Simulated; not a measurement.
# BP (F-43m): Pb_B, q = −1, part 2 of 2

Aim: the structure, spin and electronic states of Pb_B in BP (F-43m) with charge −1. The model is a cell of 54 host atoms with 1 B taken out and 1 Pb put in.

Plane-wave PAW DFT, r2SCAN; relaxation and single points of a defect supercell at fixed charge in a uniform background.

So far: Set-up; Relaxing the atoms, r2SCAN.

## 3. Single point on the relaxed structure

Level of this step: plane-wave PAW DFT, r2SCAN; single point of a charged defect supercell on the structure relaxed with r2SCAN; PAW set soft_1.

This run also reports how far each state near the gap is spread, and the spin density at the nuclei.

qm1_M2.point/input.yaml

```yaml
crystal:
  checkpoint: "../qm1_M2.relax.run"
  host: checkpoint
total_charge: -1
basis:
  ecutwfc: 500
  xc_grid: 2
hamiltonian:
  xc: r2scan
  pseudopotentials: { kind: paw, paw: { folder: soft_1 } }
kpoints:
  mp_grid: { grid: [2, 2, 2], shift: [0.5, 0.5, 0.5] }
magnetization:
  spin_polarized: true
  initial_magnetization: 2
  spin_locking: { lock_magnetization: hard }
scf:
  occupations: { method: fixed }
  max_iter: 60
output:
  forces: true
  eigenvalues: true
  charged_corrections:
    epsilon: 9.31
    static_epsilon: 9.42
    defect_position: [0.666667, 0.333333, 0.666667]
  eigenstates: { localisation: true }
  populations: true
  efg: {}
checkpoint:
  read: "../qm1_M2.relax.run"
  write: "../qm1_M2.point.run"
  compress: false
  write_wavefunctions: false
  write_every: 100000
```

The run is started by

```
$ dft run input.yaml --threads 4 --pin off --max-ram 7536MiB --backend cpu --events-out ev --progress --plain --runs-dir out
```

Numbers of over 12 decimals in the logs are rounded to 6 here.

What it wrote:

```text
[...]
crystal.checkpoint: the structure is that of <dir>, a `relax` run, at its step 7: its result, under r2scan at a charge of -1 e; 54 atoms read, 0 with a starting moment; crystal.structure_sha256 for this input is
Pb: output.efg is read without spin–orbit coupling, which moves field gradients at and beside such atoms by some per cent and up to a factor of two; PAW files take it under magnetization.noncollinear and magnetization.spin_orbit
[...]
Crystal: 54 atoms, lattice volume = 630.129 Å³
Basis set: ecut = 500 eV, 16049 PW (Γ), exchange–correlation on 144×144×144 points (8 copies of the dense FFT grid, shifted against one another)
Bands: 169, of which v1, the nominal top of the filled ones, is band 114 counted from 1 (113 counted from 0)
Symmetry: 1 space group operations
[...]
k-points: 4 of 8 (time reversal used)
[...]
Stability of the state it starts from, as read at its close in the collinear treatment: not read, because the mixer in use, unlike msr1, does not test its closes by its own steps (another_mixer); its run was given moments
Starting moments: Σ|m| = 2 μB on 54 of 54 sites; this step starts from the density that it was given
[...]
SCF iter   1: F=—  HF=-36497.540732 eV  |F-HF|=—  |Δ(HF+E_count)|=         —  Δρ=2.29e-7 (↑2.25e-7 ↓2.29e-7)  dr2=1.22e-9  dr2_τ=5.10e-12  dr2_m=1.47e-12  M=2.000 μB ∫|m|=2.056 μB  β_m=1.20  ethr=1.86e-12  ⟨swp⟩=3.8  Hψ=3196  notcnv=0
[...]
SCF iter   2: F=-36497.540732 eV  HF=-36497.540732 eV  |F-HF|=1.82e-10  |Δ(HF+E_count)|=  1.96e-10  Δρ=1.73e-7 (↑1.72e-7 ↓1.73e-7)  dr2=7.27e-10  dr2_τ=2.80e-12  dr2_m=3.46e-14  M=2.000 μB ∫|m|=2.056 μB  ethr=1.00e-12  ⟨swp⟩=1.0  Hψ=1384  notcnv=0
SCF 1 converged in 2 iterations: F = -36497.540732 eV  dr2 = 7.27e-10
[...]
this state was not tested for a lower state beside it, because the mixer in use, unlike msr1, does not test its closes by its own steps (another_mixer; see scf.mixing.algorithm and scf.lower_state_search)
SCF converged after 2 iterations
Magnetization: 2.0000 μB (115.0000 up, 113.0000 down)
Absolute magnetization: 2.0398 μB (∫|ρ↑−ρ↓|, with the PAW one-centre terms)
[...]
Per-site moments (μB) at R_I (Å): [(0.011826, 0.808536), (0.00937359, 0.789299), (0.00816559, 0.808342), [... 51 left out ...]
Free energy (F): -36497.540732 eV
[...]
Internal energy: -36497.540732 eV  (E = F + TS)
E sigma→0 (E₀):  -36497.540732 eV
Fermi energy:    11.566137 (↑ 11.899966, ↓ 9.821501) eV
[...]
--- Forces (eV/Å), atoms counted from 1 ---
  atom   1  B     -0.00027854     0.00306409     0.00134674
  atom   2  P      0.00132731    -0.00258237     0.00234589
  [... 6 atoms left out ...]
  atom   9  B     -0.00016263    -0.00057204    -0.00263526
  [... 12 atoms left out ...]
  atom  22  P      0.00706026    -0.00490207     0.00190884
  [... 1 atom left out ...]
  atom  24  P      0.00884153     0.00221087    -0.00576656
  [... 3 atoms left out ...]
  atom  28  P      0.00150572    -0.00364102     0.00171220
  atom  29  B      0.00000810     0.00281564     0.00171242
  [... 5 atoms left out ...]
  atom  35  B     -0.00388185     0.00414110     0.00229444
  [... 4 atoms left out ...]
  atom  40  P     -0.00046944     0.00075481     0.00647291
  [... 4 atoms left out ...]
  atom  45  B      0.00227000     0.00524909     0.00056827
  [... 1 atom left out ...]
  atom  47  Pb    -0.00983875     0.00665776    -0.00512425
  [... 3 atoms left out ...]
  atom  51  B      0.00119606     0.00304049     0.00034980
  [... 3 atoms left out ...]
  max |Σ_I F_I| component: 5.29e-3 eV/Å
--- PAW observables at the nuclei: V_zz in 10²¹ V/m², potentials from the cell's mean, atoms counted from 1 ---
  [... 16 lines on atoms farther from the defect left out ...]
  atom   9  B  V_zz =    -0.397727   η = 0.3382   by run symmetry: allowed
            electrostatic potential = -326.717762 V   contact ρ = 485.116946 e/Å³   contact ρ_s (e/Å³): all electrons +0.117593, valence +0.110826
  [... 24 lines on atoms farther from the defect left out ...]
  atom  22  P  V_zz =    +1.049121   η = 0.0354   by run symmetry: allowed
[...]
atom  24  P  V_zz =    +0.599892   η = 0.1968   by run symmetry: allowed
[...]
atom  28  P  V_zz =    +0.685549   η = 0.1920   by run symmetry: allowed
[...]
atom  29  B  V_zz =    -0.330442   η = 0.3622   by run symmetry: allowed
[...]
atom  35  B  V_zz =    -0.401202   η = 0.3044   by run symmetry: allowed
[...]
atom  40  P  V_zz =    +0.567920   η = 0.1635   by run symmetry: allowed
[...]
atom  45  B  V_zz =    -0.331967   η = 0.3544   by run symmetry: allowed
[...]
atom  47  Pb V_zz =    -3.277789   η = 0.2594   by run symmetry: allowed
[...]
atom  51  B  V_zz =    -0.398693   η = 0.3057   by run symmetry: allowed
[...]
--- Charged-cell corrections in eV (Makov–Payne, q = -1.000 e, ε = 9.310 of the electrons, 9.420 with the ions) ---
[...]
E_corr1          = +0.260537  (monopole, q²α_M/2εL)
  F Makov-Payne    = n/a  (the rows are of the electrons' constant alone; dft place-levels tells what screens the charge)
[...]
--- Band table (eV; the first three rows and the last of 8) ---
[...]
[... further k-points left out ...]
--- Löwdin populations: 54 sites ---
  site symbol       q [e]    m [muB]
     0      B      3.6625     0.0329
     1      P      4.2787     0.0230
  [... 6 atoms left out ...]
     8      B      3.6769     0.0229
  [... 12 atoms left out ...]
    21      P      4.4758     0.0905
  [... 1 atom left out ...]
    23      P      4.4766     0.0875
  [... 3 atoms left out ...]
    27      P      4.4747     0.0900
    28      B      3.6827     0.0361
  [... 5 atoms left out ...]
    34      B      3.6808     0.0297
  [... 4 atoms left out ...]
    39      P      4.4776     0.0872
  [... 4 atoms left out ...]
    44      B      3.6831     0.0368
  [... 1 atom left out ...]
    46     Pb     13.5867     0.0866
  [... 3 atoms left out ...]
    50      B      3.6814     0.0307
  [... 3 atoms left out ...]
  spilling = 0.009645 (of n_electrons = 228.000000)
```

Wall time 26 s (4 threads of Intel Xeon Platinum 8559C (Emerald Rapids), shared host); peak memory 3.1 GiB.

From eigenstates.tsv, first k-point; energies on the run's zero. The participation number counts the atoms that a state is spread over, of 54; bands count from 0.

| spin | band | energy (eV) | occupation | participation | largest share on | share |
| --- | --- | --- | --- | --- | --- | --- |
| down | 107 | 8.361 | 1.00 | 44.6 | P42 | 0.04 |
| down | 108 | 8.865 | 1.00 | 38.2 | P40 | 0.06 |
| down | 109 | 8.872 | 1.00 | 38.2 | P28 | 0.07 |
| down | 110 | 9.018 | 1.00 | 26.9 | P22 | 0.10 |
| down | 111 | 9.811 | 1.00 | 27.3 | P40 | 0.09 |
| down | 112 | 9.822 | 1.00 | 27.1 | P28 | 0.10 |
| down | 113 | 11.232 | 0.00 | 42.4 | Pb47 | 0.05 |
| down | 114 | 11.535 | 0.00 | 51.4 | P2 | 0.03 |
| down | 115 | 11.536 | 0.00 | 51.5 | P32 | 0.03 |
| down | 116 | 11.821 | 0.00 | 50.3 | P30 | 0.03 |
| down | 117 | 11.825 | 0.00 | 50.4 | P42 | 0.03 |
| up | 109 | 8.816 | 1.00 | 38.0 | P28 | 0.07 |
| up | 110 | 8.950 | 1.00 | 29.1 | P22 | 0.10 |
| up | 111 | 9.752 | 1.00 | 29.5 | P40 | 0.08 |
| up | 112 | 9.756 | 1.00 | 29.3 | P28 | 0.09 |
| up | 113 | 11.019 | 1.00 | 36.5 | Pb47 | 0.06 |
| up | 114 | 11.432 | 1.00 | 50.0 | P32 | 0.03 |
| up | 115 | 11.462 | 0.00 | 50.5 | P2 | 0.04 |
| up | 116 | 11.743 | 0.00 | 50.4 | P34 | 0.03 |
| up | 117 | 11.754 | 0.00 | 50.5 | P4 | 0.03 |
| up | 118 | 11.791 | 0.00 | 45.1 | P22 | 0.04 |
| up | 119 | 11.855 | 0.00 | 42.9 | B21 | 0.04 |

Under r2SCAN at the first k-point of a 2×2×2 shifted mesh, the highest filled state is spin up, spread over 50 of 54 atoms, and the lowest empty one, 0.20 eV below it, is spin down, spread over 42 of 54 atoms.

Valence electrons by atom (Löwdin), nearest atoms first, with the excess over far atoms of the same element, which can also hold differences between inequivalent host sites (the log counts sites from 0):

```csv
atom,distance from the centre (Å),electrons,excess
Pb47,0.01,13.587,-
P22,2.36,4.476,0.180
P40,2.37,4.478,0.182
P28,2.37,4.475,0.179
P24,2.38,4.477,0.181
B45,3.26,3.683,0.028
B51,3.26,3.681,0.027
B9,3.26,3.677,0.022
```

The atoms' spheres hold 0.61 of the 2 μB, none over 0.04 μB.

Contact couplings A = (2/3) μ0 ge μB gN μN ρs / (2S h), for each element's most abundant magnetic isotope:

```
atom  isotope  distance from the centre (Å)  contact spin density (e/Å³)  A (MHz)
Pb47    207Pb                          0.01                         56.2   3951.4
 P22      31P                          2.36                        0.686     92.0
 P34      31P                          4.94                        0.624     83.7
 P20      31P                          4.94                        0.542     72.7
  P4      31P                          4.94                        0.499     67.0
  P2      31P                          4.94                        0.468     62.7
 P42      31P                          3.77                        0.438     58.7
 P54      31P                          3.77                        0.381     51.1
 P36      31P                          3.77                        0.381     51.1
 P52      31P                          3.76                        0.376     50.4
```

From the caveats of place-levels on the r2SCAN run of this state at a 2×2×2 shifted mesh, each cut to its opening words:

- charge −1 (2 μB): it parts from the run at its places by a charge that spreads by about 2.6 Å along one vector (1.4 Å or more is wide), by its potential at epsilon 9.31, taken [...]
- charge −1 (2 μB): its alignment with the host at atomic sites is doubtful: the mean over the far sites moves by +0.0763 eV from their farther parts to their nearer, more than [...]
- charge −1 (2 μB): its moments are held at its close (magnetization.spin_locking), by a field of 0.322 eV a Bohr magneton, and its energy and levels are of the state that this [...]
- charge −1 (2 μB): filled levels lie above empty ones at the fixed electron count
- charge −1 (2 μB): flagged: stability check not made

## 4. Summary of results

```
charge                                                                 : −1
total moment                                                           : 2.00 μB, locked in the input
energy over the lowest state of this charge, uncorrected               : 0.61 eV
energy gained in the first finished relaxation of this state as set up : 13.71 eV, from the randomly displaced start
largest displacement from the ideal sites                              : 0.41 Å
neighbours of Pb47                                                     : P 2.37, P 2.37, P 2.37, P 2.37, B 3.26, B 3.26, B 3.26, B 3.26, B 3.26, B 3.27, B 3.27, B 3.27, B 3.27, B 3.27 Å
move of Pb47 off its site                                              : 0.01 Å
highest filled state at the first k-point                              : spin up, spread over 50 of 54 atoms
lowest empty state at the first k-point                                : 0.20 eV below it, spin down, spread over 42 of 54 atoms
```

In words: At charge −1 the cell relaxes by 13.71 eV from its start (a figure that depends in part on that start) in its first finished relaxation; after the last one (r2SCAN) atoms stand up to 0.41 Å from the ideal sites; at the first k-point the highest filled state is spread over 50 of 54 atoms and the lowest empty one lies 0.20 eV below it. place-levels (r2SCAN) holds charge −1 at 0 μB (lowest) and 2 μB (0.60 eV over the lowest), and puts (0/−1) at 1.47 eV (with band filling) above the valence top, with a gap of 1.41 eV. Another run of this charge, with another spin or start, lies 0.61 eV lower under r2SCAN at a 2×2×2 shifted mesh, so this is not the ground state. The energy fell by 13.707 eV from the randomly displaced start; against the sites as typed, P28 ends farthest off, by 0.41 Å, once the mean shift is taken out. Under r2SCAN the spin or a carrier reads as spread out; as far as it is, those hyperfine couplings shrink as the cell grows and aren't those of a centre alone. What this leaves open: r2SCAN makes the gap too small and tends to spread out bound carriers; spin–orbit coupling, which can matter with heavy atoms, is left out.

[Logs are printed without paths, hosts, clocks, repeated set-up lines and the standing remarks that a program may print on its own settings, such as how far it seeks lower states.]

[Hosts, paths, dates, database ids (printed as entryN), source tags and the programs' standing remarks are cut or masked in the printed files.]

[A defect's name tells the site on which it was built; relaxed atoms can leave that site.]

[For some hosts the program warned that the k-mesh of the response run may be too coarse for force constants and the static dielectric constant; such warnings are not shown here.]
